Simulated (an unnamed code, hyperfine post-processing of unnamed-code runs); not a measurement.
# Hyperfine shifts in Na2MgFeF7 from spin-polarised DFT, part 2 of 2

Aim: the shifts that the unpaired electrons of Fe give to the NMR lines of 23Na, 19F and 25Mg in Na2MgFeF7 at 330 K.

DFT, PBEsol+U, plane-wave PAW, default files, collinear spin, scalar-relativistic.

So far, absolute magnetization (μB): step 2 (the ferromagnetic state) 10.0.

### Step 3. One ion reversed at a time

Above the ordering point the moments are not free: their couplings set the Weiss constant, which scales every shift. Reversing one ion measures these couplings, and shows at once how much of each shift that ion sends.

Input file input.yaml:

```yaml
crystal:
  lattice:
    - [-3.639838, 5.220536, 3.763151]
    - [3.639838, -5.220536, 3.763151]
    - [3.639838, 5.220536, -3.763151]
  atoms:
    - { symbol: Fe, position: [0.0, 0.5, 0.5], spin: -4.0 }
    - { symbol: Fe, position: [0.5, 0.5, 0.0], spin: 4.0 }
    - { symbol: Mg, position: [0.5, 0.5, 0.5] }
    - { symbol: Mg, position: [0.5, 0.0, 0.0] }
    - { symbol: Na, position: [0.0, 0.0, 0.5] }
    - { symbol: Na, position: [0.0, 0.5, 0.0] }
    - { symbol: Na, position: [0.5, 0.0, 0.5] }
    - { symbol: Na, position: [0.0, 0.0, 0.0] }
    - { symbol: F, position: [0.4076891985, 0.1576891985, 0.25] }
    - { symbol: F, position: [0.8628386853, 0.2710032567, 0.5918354286] }
    - { symbol: F, position: [0.1791678282, 0.2710032567, 0.9081645714] }
    - { symbol: F, position: [0.5923108015, 0.8423108015, 0.75] }
    - { symbol: F, position: [0.4518481631, 0.3706676601, 0.6871239766] }
    - { symbol: F, position: [0.1835436836, 0.7647241865, 0.8128760234] }
    - { symbol: F, position: [0.1835436836, 0.3706676601, 0.418819497] }
    - { symbol: F, position: [0.4518481631, 0.7647241865, 0.081180503] }
    - { symbol: F, position: [0.5481518369, 0.2352758135, 0.918819497] }
    - { symbol: F, position: [0.8164563164, 0.6293323399, 0.581180503] }
    - { symbol: F, position: [0.8164563164, 0.2352758135, 0.1871239766] }
    - { symbol: F, position: [0.5481518369, 0.6293323399, 0.3128760234] }
    - { symbol: F, position: [0.1371613147, 0.7289967433, 0.4081645714] }
    - { symbol: F, position: [0.8208321718, 0.7289967433, 0.0918354286] }
magnetization:
  spin_polarized: true
kpoints:
  mp_grid: { grid: [5, 5, 5] }
scf:
  lower_state_search: "off"
  occupations: { method: fermi_dirac, width: 0.02 }
hamiltonian:
  xc: pbesol
  hubbard: [{ species: Fe, l: d, u_eff: 4 }]
output:
  efg:
    contact_densities: true
    quadrupole_moments_barn: { Mg: 0.1994, Na: 0.104 }
  forces: false
```

On the command line:

```console
dft run input.yaml --threads 4 --pin off --max-ram 16384MiB --backend cpu --events-out ev --progress --plain --runs-dir out
```

The program printed:

```text
[a pick of lines, long numbers rounded; other set-up, energy and force rows are left out]
[...]
atom   1  Fe V_zz =    +2.520659   η = 0.1130   by run symmetry: allowed
[...]
atom   2  Fe V_zz =    +2.520733   η = 0.1131   by run symmetry: allowed
[...]
atom   3  Mg V_zz =    -1.150393   η = 0.0253   by run symmetry: allowed   C_q = -5.5466 MHz
[...]
atom   4  Mg V_zz =    -1.150393   η = 0.0253   by run symmetry: allowed   C_q = -5.5466 MHz
[...]
atom   5  Na V_zz =    +0.819674   η = 0.1023   by run symmetry: allowed   C_q = +2.0612 MHz
[...]
atom   6  Na V_zz =    +0.819674   η = 0.1023   by run symmetry: allowed   C_q = +2.0612 MHz
[...]
atom   7  Na V_zz =    -1.185880   η = 0.4519   by run symmetry: allowed   C_q = -2.9821 MHz
[...]
atom   8  Na V_zz =    -1.185908   η = 0.4517   by run symmetry: allowed   C_q = -2.9822 MHz
[...]
atom   9  F  V_zz =    +3.317448   η = 0.1735   by run symmetry: allowed
[...]
atom  10  F  V_zz =    +6.658494   η = 0.0609   by run symmetry: allowed
[...]
atom  11  F  V_zz =    +6.658646   η = 0.0609   by run symmetry: allowed
[...]
atom  12  F  V_zz =    +3.317448   η = 0.1735   by run symmetry: allowed
[...]
atom  13  F  V_zz =    +6.892959   η = 0.3138   by run symmetry: allowed
[...]
atom  14  F  V_zz =    +6.892869   η = 0.3138   by run symmetry: allowed
[...]
atom  15  F  V_zz =    +6.892869   η = 0.3138   by run symmetry: allowed
[...]
atom  16  F  V_zz =    +6.892959   η = 0.3138   by run symmetry: allowed
[...]
atom  17  F  V_zz =    +6.892959   η = 0.3138   by run symmetry: allowed
[...]
atom  18  F  V_zz =    +6.892869   η = 0.3138   by run symmetry: allowed
[...]
atom  19  F  V_zz =    +6.892869   η = 0.3138   by run symmetry: allowed
[...]
atom  20  F  V_zz =    +6.892959   η = 0.3138   by run symmetry: allowed
[...]
atom  21  F  V_zz =    +6.658494   η = 0.0609   by run symmetry: allowed
[...]
atom  22  F  V_zz =    +6.658646   η = 0.0609   by run symmetry: allowed
[...]
Occupation matrices written to <dir>
```

Elapsed: 77 s, on 4 threads of Arm Neoverse V1, shared host; peak memory 2.7 GiB; 5.1 min of CPU time.

The parallel state has -29850.5726 eV at zero smearing. Each flip reverses one ion with all its periodic images. It gives an energy and, by half the change of the contact field, the share of that set of ions in each shift at 330 K (ppm; atoms of one site can get unlike shares):

```tsv
atom reversed	energy (eV)	change (meV)	Na(1)	Na(2)	F(1)	F(2)	F(3)	Mg
Fe1	-29850.5749	-2.3	472	373 / 711	773	71 / 15600	199 / 17200	1600
```

In mean-field theory Θ = ΔE (S + 1) / (6 S k_B): Θ = -6 K. Couplings between an ion and its own images are missing, but in this cell they lie beyond the nearest magnetic neighbours. Θ = 0 is used for the shifts.

### Step 4. The ladder of functionals

Spin transfer to the ligands hangs on how far the functional delocalises the open shell, so other levels show how much the fields depend on it.

Contact fields (T) with all moments parallel; times on 4 threads of Arm Neoverse V1, shared host. Each level takes the cutoff that its files ask for.

```tsv
level	moment (μB)	time	Na(1)	Na(2)	F(1)	F(2)	F(3)	Mg
PBEsol +U Fe 4 eV	10.00	76 s	0.199	0.228	0.326	3.30	3.67	0.672
r2SCAN +U Fe 2 eV	10.00	1.8 min	0.151	0.183	0.311	4.23	4.57	0.573
PBEsol	10.00	45 s	0.264	0.285	0.384	3.72	4.09	0.776
```

### Step 5. Scaling to the paramagnet

The shift is δ = B · g μB (S + 1) / (3 k_B (T − Θ)) with g = 2; at 330 K and Θ = 0 K one tesla gives 4749 ppm. The anisotropy is a sum over point dipoles on the Fe ions, scaled alike; on atoms bound to Fe, spin in their own p shell adds an anisotropy that this leaves out.

```tsv
site	nucleus	δ_iso (ppm)	reduced anisotropy (ppm)	asymmetry
Na(1)	23Na	943	-1340	0.01
Na(2)	23Na	1080	-1330	0.21
F(1)	19F	1550	-370	0.77
F(2)	19F	15700	5320	0.04
F(3)	19F	17400	5660	0.09
Mg	25Mg	3190	-1340	0.01
```

The reduced anisotropy is δ_zz − δ_iso, with zz the principal value farthest from δ_iso. The Weiss constant adds its own doubt: exchange couplings from semilocal functionals with a U can miss even their sign, and a Θ lower by 100 K would lower every shift by 23 %.

23Na MAS at 7.05 T (79.4 MHz), 40 kHz, 330 K; contact and dipolar shift alone, no orbital or quadrupolar part; lines under 1.5 % of the strongest are left out. NMR lines, with heights relative to the strongest:

```tsv
position (ppm)	label	intensity
-567.0	Na(1) -3	5.7
-426.3	Na(2) -3	5.7
-63.5	Na(1) -2	29
77.2	Na(2) -2	29
440.0	Na(1) -1	36
580.7	Na(2) -1	38
943.5	Na(1) centre	100
1084.2	Na(2) centre	99
1446.9	Na(1) +1	89
1587.7	Na(2) +1	87
1950.4	Na(1) +2	12
2091.2	Na(2) +2	13
2453.9	Na(1) +3	1.6
2594.7	Na(2) +3	1.9
```

### Step 6. Summary of results

| Quantity | Value |
| --- | --- |
| spin of Fe | 2.50 |
| Weiss constant, mean field (rough, not used) | -6 K |
| 23Na contact shift at 330 K, Θ = 0 K | 943, 1080 ppm |
| 19F contact shift at 330 K, Θ = 0 K | 1550, 15700, 17400 ppm |
| 25Mg contact shift at 330 K, Θ = 0 K | 3190 ppm |

At 330 K the Fe moments shift 23Na on Na(1) by 943 ppm, 23Na on Na(2) by 1080 ppm, 19F on F(1) by 1550 ppm, 19F on F(2) by 15700 ppm, 19F on F(3) by 17400 ppm and 25Mg on Mg by 3190 ppm, scaled with a pure Curie law. No measured Weiss constant is at hand, and the one from single flips is too rough to scale with, so the shifts are given for a pure Curie law; each 30 K of Θ would move them by about 9 %. Over the levels shown that keep the moment, the field at Na(1) runs from 0.151 T (r2SCAN +U Fe 2 eV) to 0.264 T (PBEsol). 1 further run of this session (trial settings, or flips that did not finish) is not shown. All this holds only well above the ordering temperature and the strongest exchange, neither of which is computed. The orbital (chemical) shift and the pseudocontact shift from g anisotropy are not included. For anions bound to the magnetic ion the point-dipole anisotropy lacks the spin in their own p orbitals, and their lines are broad and relax fast. On F(1), F(2) and F(3) total and valence fields differ by over a quarter of the total (by up to 0.47 times the total); that core part hangs on the functional and on the program's treatment of the cores, and where it exceeds the total neither size nor sign of the shift is settled. The dipole sum is for a spherical crystallite; bulk susceptibility, which broadens real lines, and quadrupolar couplings are left out.

[Logs are printed without paths, hosts, clocks, repeated set-up lines and the standing remarks that a program may print on its own settings, such as how far it seeks lower states.]

[Hosts, paths, dates, database ids (printed as entryN), source tags and the programs' standing remarks are cut or masked in the printed files.]
